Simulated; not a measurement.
## NiH2SO (model structure): what the settings do to the optical spectrum

Aim: to see which settings the spectrum of NiH2SO (model structure) depends on, and what each costs. The cell was made here by substitution or stacking, whether or not such a phase is known.

Method: DFT, PBE, plane-wave PAW, default files, scalar-relativistic, independent-particle optical response without local fields.

## Step 1: Set-up

The cell holds 5 atoms: 1 Ni, 1 S, 1 O and 2 H. Its edges and angles: a = 3.501 Å, b = 3.501 Å, c = 32.675 Å, α = 90.0°, β = 90.0°, γ = 60.0°. The O of the upper face replaced by S in a single layer of NiH2O2. Vacuum lies along c. The height across the vacuum is the one that the program set for its solve, not the one typed.

## Step 2: Relaxation

Spectra hang on bond lengths, so the cell is first brought to its minimum.

This step: DFT, PBE, plane-wave PAW, default files, scalar-relativistic, relaxation.

input.yaml reads:

```yaml
crystal:
  lattice:
    - [3.50064338, 0.0, 0.0]
    - [1.74955459, 3.03208885, 0.0]
    - [0.0, 0.0, 19.99636935]
  atoms:
    - { symbol: Ni, position: [0.3358932, 0.3325662, 0.5], spin: 1.0 }
    - { symbol: S, position: [0.0, 0.0, 0.55703919] }
    - { symbol: O, position: [0.6684594, 0.6684594, 0.44296081] }
    - { symbol: H, position: [0.98215451, 0.01435151, 0.61095709] }
    - { symbol: H, position: [0.65410789, 0.68630489, 0.38904291] }
  periodic: [true, true, false]
magnetization:
  spin_polarized: true
kpoints:
  mp_grid: { grid: [9, 9, 1] }
scf:
  occupations: { method: fermi_dirac, width: 0.05 }
hamiltonian:
  xc: pbe
  pseudopotentials: { kind: paw }
output:
  forces: true
  stress: true
relax:
  f_tol: 0.02
  max_steps: 50
  cell: {}
```

Run with:

```
> dft run input.yaml --threads 4 --pin off --max-ram 8192MiB --backend cpu --events-out ev --progress --plain --runs-dir out
```

Numbers of over 12 decimals in the logs are rounded to 6 here.

The program printed:

```text
[...]
cell:  # Å, volume = 340.5524 Å³
    - [3.469861, 0.000372313, 0]
    - [1.734492, 3.003889, 0]
    - [0, 0, 32.674956]
  atoms:
    - { symbol: Ni, position: [0.328125, 0.340196, 0.302450] }
    - { symbol: S, position: [-0.00522263, 0.00693101, 0.336100] }
    - { symbol: O, position: [0.661350, 0.673854, 0.271740] }
    - { symbol: H, position: [0.995136, 0.00660619, 0.377640] }
    - { symbol: H, position: [0.661227, 0.674095, 0.242017] }
[key lines of the parts left out:]
SCF converged after 10 iterations
Magnetization: 1.9817 μB (16.9909 up, 15.0091 down)
Free energy (F): -7340.405056 eV
Fermi energy:    -2.727570 eV
P = ½ c Tr σ = -0.0464 N/m
```

Run time: 56 s. Hardware: 4 threads of Intel Xeon 6975P-C (Granite Rapids), shared host; peak memory 1.2 GiB.

With the open boundary the program solves in a cell lengthened to 32.7 Å along the normal; volumes below are of that cell.

The steps of the relaxation:

```
step  energy less that of the first step (eV)  largest force component (eV/Å)  volume (Å³)
   1                                   0.0000                         14.8872       346.82
   2                                  -1.5016                          4.9253       352.79
   3                                  -1.8188                          1.6994       343.56
   4                                  -1.8698                          0.1654       342.80
   5                                  -1.8718                          0.0496       340.74
   6                                  -1.8720                          0.0042       340.55
  7*                                  -1.8699                          0.0044       340.55
```

Relaxation steps marked * repeat the geometry before them on a plane-wave basis chosen anew for their cell, so energy and pressure can jump there.

```
cell as run  before  after  change
      a (Å)   3.501  3.470  -0.9 %
      b (Å)   3.501  3.469  -0.9 %
      γ (°)   60.01  59.99  -0.0 %
```

The atoms that moved most (Å, along periodic axes as changes of fractional coordinates times the final cell, across vacuum about the mean position):

```
atom      dx      dy      dz  length
  S2  -0.006   0.021  -0.157   0.158
  H5   0.004  -0.037   0.128   0.134
  H4   0.032  -0.023   0.122   0.129
 Ni1  -0.014   0.023  -0.116   0.119
  O3  -0.015   0.016   0.021   0.031
```

The relaxed structure:

```xyz
5
Lattice="3.4699 0.0004 0.0000 1.7345 3.0039 0.0000 0.0000 0.0000 32.6750" Properties=species:S:1:pos:R:3
Ni    1.7286    1.0220    9.8825
S    -0.0061    0.0208   10.9821
O     3.4636    2.0244    8.8791
H     3.4644    0.0202   12.3394
H     3.4636    2.0252    7.9079
```

The relaxation ends with a largest force component of 0.0044 eV/Å.

## Step 3: Spectrum

The spectrum is a sum over vertical transitions between filled and empty bands at the fixed density, so many empty bands are needed.

This step: DFT, PBE, plane-wave PAW, default files, scalar-relativistic, independent-particle optical response without local fields.

input.yaml reads:

```yaml
crystal:
  lattice:
    - [3.4698605386, 0.0003723126, 0.0]
    - [1.734492394, 3.0038888111, 0.0]
    - [0.0, 0.0, 32.6749558146]
  atoms:
    - { symbol: Ni, position: [0.3281245544, 0.3401955607, 0.3024496435], spin: 1.0 }
    - { symbol: S, position: [-0.0052226343, 0.0069310088, 0.3361001234] }
    - { symbol: O, position: [0.6613498362, 0.6738541413, 0.2717401129] }
    - { symbol: H, position: [0.9951359068, 0.006606193, 0.3776396862] }
    - { symbol: H, position: [0.6612273369, 0.6740950962, 0.2420166001] }
  periodic: [true, true, false]
magnetization:
  spin_polarized: true
kpoints:
  mp_grid: { grid: [9, 9, 1] }
scf:
  occupations: { method: gaussian, width: 0.02 }
hamiltonian:
  xc: pbe
  pseudopotentials: { kind: paw }
output:
  optics:
    e_range: [0, 10]
    de: 0.05
    sigma: 0.1
    nscf_kmesh: { grid: [12, 12, 1] }
    bands: { spectra_wanted_up_to: 10 }
```

The program printed:

```text
[...]
Crystal: 5 atoms, lattice volume = 340.552 Å³
Basis set: ecut = 420 eV, 6647 PW (Γ)
Bands: 22, of which v1, the nominal top of the filled ones, is band 16 counted from 1 (15 counted from 0)
[...]
k-points: 41 of 81 (time reversal used)
[...]
SCF 1 converged in 16 iterations: F = -7340.404202 eV  dr2 = 1.55e-12
[...]
SCF converged after 16 iterations
Magnetization: 2.0000 μB (17.0000 up, 15.0000 down)
[...]
Free energy (F): -7340.404202 eV
[...]
Fermi energy:    -2.676318 eV
[...]
(head of the table of spectra)
# eps_inf(xx yy zz) = 1.878056 1.877646 1.638790
# eps_inf_bands = all
# eps_inf_summed_bands(xx yy zz) = 1.844911 1.844504 1.608786
# eps_inf_completed(xx yy zz) = 1.878056 1.877646 1.638790
# k_sum = mesh_cells
# eps2_relative_error = 0.0009
# eps_inf_relative_error = 0.0052
# f_sum_n_eff(xx yy zz) = 11.210688 11.210670 12.354695 of n_electrons = 32.000000
# f_sum_n_eff_momentum_only(xx yy zz) = 11.405249 11.404399 12.826908
# n_bands = 55
# n_bands_set_by = photon_energy
# valid_up_to_ev = 14.761156
# evaluated_top_ev = 124.050000
# all_electron_strengths = true
# band_completion = completed
# lanczos_steps = 9
# wanted_up_to_ev = 10.000000
# change_inside_cells = 0.0007 (estimated)
```

Elapsed: 85 s, on 4 threads; peak memory 3.3 GiB; 5.5 min of CPU time.

Numbers from this step:

* magnetization: 2.000 μB
* absolute magnetization: 2.060 μB
* site moments: 1.416, 0.07284, 0.06246, 0.004537, 0.001218 μB
* static polarisability along x: 2.283 Å
* onset (0.5 % absorbance, or the direct gap if higher): 1.582 eV
* strongest absorbance peak: 8.436 eV
* peak absorbance: 10.41 %
* least direct gap on the mesh: 1.074 eV
* bands summed: 55
* spectra valid up to: 14.76 eV
* program's estimate of the k-sum error in Im epsilon: 0.09 %
* electrons in the f-sum: 11.21

Table of absorbance of the free sheet by photon energy; read off at these points:

```
photon energy (eV)  E ∥ x (%)  E ∥ y (%)
             0.750          0          0
             1.000    0.00278    0.00283
             1.250     0.0532     0.0527
             1.500      0.126      0.126
             1.750       2.51       2.49
             2.000       1.57       1.58
             2.250       1.50       1.50
             2.500       2.10       2.11
             2.750       1.38       1.37
             3.000       2.01       2.03
             3.250       3.11       3.08
             3.500       5.86       5.79
             3.600       7.58       7.51
             3.750       5.93       5.96
             3.900       7.33       7.34
             4.000       6.74       6.75
             4.250       4.76       4.79
             4.500       5.50       5.50
             4.750       5.42       5.42
             5.000       4.33       4.34
             5.250       4.00       4.00
             5.500       4.20       4.19
             5.750       3.31       3.32
             6.000       4.94       4.95
             6.100       5.71       5.71
             6.250       5.40       5.41
             6.500       5.04       5.03
             6.750       4.41       4.41
             7.000       4.37       4.37
             7.250       4.70       4.70
             7.500       5.78       5.78
             7.750       6.53       6.53
             8.000       7.97       7.97
             8.250       9.58       9.58
             8.450       10.4       10.4
             8.500       10.3       10.3
             8.750       8.91       8.91
             9.000       8.20       8.21
             9.250       9.52       9.52
             9.300       9.64       9.65
             9.500       8.73       8.73
             9.750       8.67       8.68
            10.000       7.67       7.67
```

## Step 4: Line width, 0.3 eV

The broadening is typed; it stands in for lifetimes and for the finite mesh, and it sets peak heights.

input.yaml: that of step 3 with these lines changed.

```diff
@@ -25,3 +25,3 @@
     de: 0.05
-    sigma: 0.1
+    sigma: 0.3
     nscf_kmesh: { grid: [12, 12, 1] }
```

The program printed:

```text
[...]
Crystal: 5 atoms, lattice volume = 340.552 Å³
Basis set: ecut = 420 eV, 6647 PW (Γ)
Bands: 22, of which v1, the nominal top of the filled ones, is band 16 counted from 1 (15 counted from 0)
[...]
k-points: 41 of 81 (time reversal used)
[...]
SCF 1 converged in 16 iterations: F = -7340.404202 eV  dr2 = 1.55e-12
[...]
SCF converged after 16 iterations
Magnetization: 2.0000 μB (17.0000 up, 15.0000 down)
[...]
Free energy (F): -7340.404202 eV
[...]
Fermi energy:    -2.676318 eV
[...]
(head of the table of spectra)
# eps_inf(xx yy zz) = 1.881273 1.880866 1.639722
# eps_inf_bands = all
# eps_inf_summed_bands(xx yy zz) = 1.850339 1.849931 1.611732
# eps_inf_completed(xx yy zz) = 1.881273 1.880866 1.639722
# k_sum = mesh_cells
# eps2_relative_error = 0.0075
# eps_inf_relative_error = 0.0049
# f_sum_n_eff(xx yy zz) = 11.430090 11.431514 12.553796 of n_electrons = 32.000000
# f_sum_n_eff_momentum_only(xx yy zz) = 11.644286 11.644854 13.001335
# n_bands = 58
# n_bands_set_by = photon_energy
# valid_up_to_ev = 14.881089
# evaluated_top_ev = 125.350000
# all_electron_strengths = true
# band_completion = completed
# lanczos_steps = 9
# wanted_up_to_ev = 10.000000
# change_inside_cells = 0.0006 (estimated)
```

Wall time 86 s (4 threads); peak memory 3.2 GiB; 5.6 min of CPU time.

Numbers from this step:

* static polarisability along x: 2.291 Å
* onset (0.5 % absorbance, or the direct gap if higher): 1.478 eV
* strongest absorbance peak: 8.442 eV
* peak absorbance: 9.768 %
* bands summed: 58
* spectra valid up to: 14.88 eV
* program's estimate of the k-sum error in Im epsilon: 0.75 %
* electrons in the f-sum: 11.43

The static polarisability goes from 2.28 to 2.29 Å, the least direct gap stays at 1.07 eV, the onset goes from 1.58 to 1.48 eV and the strongest peak stays at 8.44 eV, at about the same cost.

## Step 5: Settings drawn wide

A run with unusual but legal settings.

input.yaml: that of step 4 with these lines changed.

```diff
@@ -6,3 +6,3 @@
   atoms:
-    - { symbol: Ni, position: [0.3281245544, 0.3401955607, 0.3024496435], spin: 1.0 }
+    - { symbol: Ni, position: [0.3281245544, 0.3401955607, 0.3024496435], spin: 1.0, spin_axis: [0, 0, 1] }
     - { symbol: S, position: [-0.0052226343, 0.0069310088, 0.3361001234] }
@@ -13,3 +13,4 @@
 magnetization:
-  spin_polarized: true
+  noncollinear: true
+  spin_orbit: true
 kpoints:
@@ -20,3 +21,3 @@
   xc: pbe
-  pseudopotentials: { kind: paw }
+  pseudopotentials: { kind: paw_fr }
 output:
@@ -25,3 +26,3 @@
     de: 0.05
-    sigma: 0.3
+    sigma: 0.1
     nscf_kmesh: { grid: [12, 12, 1] }
```

The program printed:

```text
Warning: scf.convergence.dr2_threshold = 1e-7 eV is looser than 1e-11 eV, the default for `output.optics` on PAW and all-electron files: empty levels that such a close leaves unsettled move lines of the spectra; set scf.convergence.dr2_threshold to the tightest value that every SCF of the run reaches
Engine: dft, x86_64-unknown-linux-gnu
Pseudopotentials: kind: paw_fr
Pseudopotential: Ni, paw_fr, valence charge 18, recommended cutoff 420 eV (normal), Ni.paw#standard-fr
Pseudopotential: S, paw_fr, valence charge 6, recommended cutoff 420 eV (normal), S.paw#standard-fr
Pseudopotential: O, paw_fr, valence charge 6, recommended cutoff 420 eV (normal), O.paw#standard-fr
Pseudopotential: H, paw_fr, valence charge 1, recommended cutoff 420 eV (normal), H.paw#standard-fr
Functional definition: PBE
  parameter kappa = 0.804
  parameter beta = 0.066725
  exchange = pbe_x(kappa = kappa, mu = beta*pi^2/3)
  correlation = pbe_c(beta = beta)
Crystal: 5 atoms, lattice volume = 340.552 Å³
Basis set: ecut = 420 eV, 6647 PW (Γ)
Bands: 42, of which v1, the nominal top of the filled ones, is band 32 counted from 1 (31 counted from 0)
Symmetry: 1 space group operations
Magnetic group: BNS 1.1 (UNI 1), of the structure as read, at distance tolerance 7.0e-5 Å
k-points: 81
Projection manifold: j_resolved (fully-relativistic pseudo-atomic orbitals)
Non-local potential: Ni, projectors of the file, l = 0: 3, l = 1: 4, l = 2: 6, l = 3: 2
Non-local potential: S, projectors of the file, l = 0: 2, l = 1: 4, l = 2: 4
Non-local potential: O, projectors of the file, l = 0: 2, l = 1: 4, l = 2: 2
Non-local potential: H, projectors of the file, l = 0: 2, l = 1: 2
PAW form: soft (Blöchl's): semilocal exchange-correlation on the pseudo side does not see the compensation charge
PAW one-centre angular grid: Ni, 590 points (default); XC on 64 Gauss nodes
PAW one-centre angular grid: S, 110 points (default); XC on 64 Gauss nodes
PAW one-centre angular grid: O, 110 points (default); XC on 64 Gauss nodes
PAW one-centre angular grid: H, 110 points (default); XC on 64 Gauss nodes
Initial density: superposition of atomic densities (neutral atoms: chi_scale 0, normalization atom)
Starting moments: Σ|m| = 1 μB on 1 of 5 sites
Initial wavefunctions: pseudopotential atomic-orbital guess
Functional: x = pbe(κ = 0.804, μ = 0.219515), c = pbe(β = 0.066725)
SCF iter   1: F=—  HF=-7343.035428 eV  |F-HF|=—  |Δ(HF+E_count)|=         —  Δρ=6.22e-2  dr2=1.56e1  dr2_m=6.74e-1  ethr=3.10e-3  |M|=3.96e-1 ∫|m|=4.21e-1 μB  |m|>n=3.1e-1 m-floor=3.1e-1 τ_xc=0.0e0 mc-row=3.1e-1  β_m=0.30  ⟨swp⟩=14.4  Hψ=25066  notcnv=0  defer=2
preconditioner: auto → none  [metal: Δε(μ)=0.014 eV  Ē_g=11.214 eV  σ=0.020 eV  W_gap=0.37  n_scr=18 (ndim 8)  ℏωp=9.9 eV  f_vac=0.788  D(μ)=3.11/eV (n_scr^D=12)  sad-step TF]
[...]
Mixer restart at iter 8: flushing history
spin-set hold released at iteration 8 (site moments contracting): the magnetisation degrees of freedom join the quasi-Newton model from the next iteration; the mixer history was flushed
SCF iter   9: F=—  HF=-7340.641721 eV  |F-HF|=—  |Δ(HF+E_count)|=   6.20e-2  Δρ=6.13e-3  dr2=1.23e-2  dr2_m=2.94e-2  ethr=1.56e-6  |M|=1.94e0 ∫|m|=1.99e0 μB  |m|>n=6.1e-1 m-floor=6.1e-1 τ_xc=5.0e-3 mc-row=6.1e-1 uncertified=4254  β_m=0.30  ⟨swp⟩=2.3  Hψ=6518  notcnv=0  defer=276
SCF iter  10: F=—  HF=-7340.656653 eV  |F-HF|=—  |Δ(HF+E_count)|=   1.49e-2  Δρ=5.40e-3  dr2=3.37e-3  dr2_m=2.28e-2  ethr=1.56e-6  |M|=1.94e0 ∫|m|=1.99e0 μB  |m|>n=6.0e-1 m-floor=6.0e-1 τ_xc=4.9e-3 mc-row=6.0e-1 uncertified=4062  β_m=0.20  ⟨swp⟩=2.4  Hψ=6339  notcnv=0  defer=276
SCF iter  11: F=—  HF=-7340.692280 eV  |F-HF|=—  |Δ(HF+E_count)|=   3.56e-2  Δρ=4.43e-3  dr2=1.77e-2  dr2_m=1.54e-2  ethr=1.56e-6  |M|=1.99e0 ∫|m|=2.05e0 μB  |m|>n=5.8e-1 m-floor=5.8e-1 τ_xc=5.1e-3 mc-row=5.8e-1 uncertified=3493  β_m=0.45  ⟨swp⟩=3.4  Hψ=7716  notcnv=0  defer=276
SCF iter  12: F=—  HF=-7340.722552 eV  |F-HF|=—  |Δ(HF+E_count)|=   3.03e-2  Δρ=1.66e-3  dr2=2.34e-3  dr2_m=2.17e-3  ethr=1.56e-6  |M|=1.99e0 ∫|m|=2.06e0 μB  |m|>n=3.8e-1 m-floor=3.8e-1 τ_xc=5.0e-3 mc-row=3.8e-1 uncertified=175  β_m=0.40  ⟨swp⟩=4.2  Hψ=8901  notcnv=0  defer=276
SCF iter  13: F=—  HF=-7340.722722 eV  |F-HF|=—  |Δ(HF+E_count)|=   1.70e-4  Δρ=8.14e-4  dr2=4.53e-4  dr2_m=5.19e-4  ethr=1.56e-6  |M|=1.99e0 ∫|m|=2.06e0 μB  |m|>n=3.1e-1 m-floor=3.2e-1 τ_xc=4.9e-3 mc-row=3.2e-1 uncertified=2  β_m=0.43  ⟨swp⟩=2.2  Hψ=6552  notcnv=0  defer=274
SCF iter  14: F=—  HF=-7340.722753 eV  |F-HF|=—  |Δ(HF+E_count)|=   3.11e-5  Δρ=4.43e-4  dr2=7.22e-5  dr2_m=1.54e-4  ethr=1.42e-6  |M|=1.99e0 ∫|m|=2.06e0 μB  |m|>n=3.2e-1 m-floor=3.2e-1 τ_xc=4.8e-3 mc-row=3.2e-1 uncertified=5  β_m=0.72  ⟨swp⟩=2.2  Hψ=4109  notcnv=0  defer=272
SCF iter  15: F=—  HF=-7340.722791 eV  |F-HF|=—  |Δ(HF+E_count)|=   3.84e-5  Δρ=7.65e-5  dr2=2.90e-6  dr2_m=4.71e-6  ethr=2.26e-7  |M|=1.99e0 ∫|m|=2.06e0 μB  |m|>n=3.1e-1 m-floor=3.1e-1 τ_xc=4.6e-3 mc-row=3.1e-1  β_m=0.78  ⟨swp⟩=2.7  Hψ=5525  notcnv=0  defer=272
SCF iter  16: F=—  HF=-7340.722792 eV  |F-HF|=—  |Δ(HF+E_count)|=   5.79e-7  Δρ=6.20e-5  dr2=2.06e-6  dr2_m=3.05e-6  ethr=9.07e-9  |M|=1.99e0 ∫|m|=2.06e0 μB  |m|>n=3.1e-1 m-floor=3.1e-1 τ_xc=4.6e-3 mc-row=3.1e-1  β_m=0.69  ⟨swp⟩=2.8  Hψ=6158  notcnv=0  defer=272
SCF iter  17: F=—  HF=-7340.722792 eV  |F-HF|=—  |Δ(HF+E_count)|=   3.49e-9  Δρ=5.57e-6  dr2=7.25e-8  dr2_m=4.61e-8  ethr=3.13e-10  |M|=1.99e0 ∫|m|=2.06e0 μB  |m|>n=3.1e-1 m-floor=3.1e-1 τ_xc=4.6e-3 mc-row=3.1e-1  β_m=0.72  ⟨swp⟩=24.6  Hψ=25218  notcnv=0
SCF iter  18: F=—  HF=-7340.722792 eV  |F-HF|=—  |Δ(HF+E_count)|=   4.48e-8  Δρ=2.80e-6  dr2=5.11e-9  dr2_m=1.75e-8  ethr=2.27e-10  |M|=1.99e0 ∫|m|=2.06e0 μB  |m|>n=3.1e-1 m-floor=3.1e-1 τ_xc=4.6e-3 mc-row=3.1e-1  β_m=0.86  ⟨swp⟩=4.1  Hψ=10274  notcnv=0
SCF iter  19: F=-7340.722792 eV  HF=-7340.722792 eV  |F-HF|=3.31e-8  |Δ(HF+E_count)|=   1.63e-8  Δρ=3.56e-6  dr2=3.16e-8  dr2_m=4.91e-9  ethr=1.60e-11  |M|=1.99e0 ∫|m|=2.06e0 μB  |m|>n=3.1e-1 m-floor=3.1e-1 τ_xc=4.6e-3 mc-row=3.1e-1  ⟨swp⟩=3.2  Hψ=9112  notcnv=0
SCF 1 converged in 19 iterations: F = -7340.722792 eV  dr2 = 3.16e-8
[...]
NSCF: frozen V_eff on 144 k-points
```

It took 7.5 min on 4 threads; peak memory 5.8 GiB.

In the SCF lines HF is the Harris–Foulkes energy and dr2 the Hartree energy of the density residual, in eV; the loop may stop once dr2 is under the threshold and the program's other checks hold. Hψ counts applications of the Hamiltonian.

The run was cut off at the time limit after its SCF cycle had converged; no result of it is taken.

## Step 6: Summary of results

```yaml
static_polarisability_along_x: 2.28 Å
onset_0p5_absorbance_or_the_direct_gap_if_higher: 1.58 eV
strongest_absorbance_peak: 8.44 eV
peak_absorbance: 10.4 %
```

**Reading.** The static polarisability changes by under 1 % in “line width, 0.3 eV”. The absorbance passes 0.5 % only at 1.58 eV, 0.51 eV above the least direct gap: the lowest transitions are weak or forbidden for this polarisation, or few states take part. Excitons and phonon-assisted transitions are missing, and so are local fields; PBE gaps are as a rule too small, which pulls the onset down and the polarisability up. In the base run ε includes the program's bounded estimate of what the bands above those summed add. The magnetic state comes from one start and need not be the lowest. In the base run the cell is 32.7 Å high, and the in-plane polarisability is (ε − 1) times that height over 4π; a run in another cell uses its own height. Besides steps told in other documents, this task had 1 step that ran out of time; those not told in a step above aren't shown.

[Logs are printed without paths, hosts, clocks, repeated set-up lines and the standing remarks that a program may print on its own settings, such as how far it seeks lower states.]

[Hosts, paths, dates, database ids (printed as entryN), source tags and the programs' standing remarks are cut or masked in the printed files.]
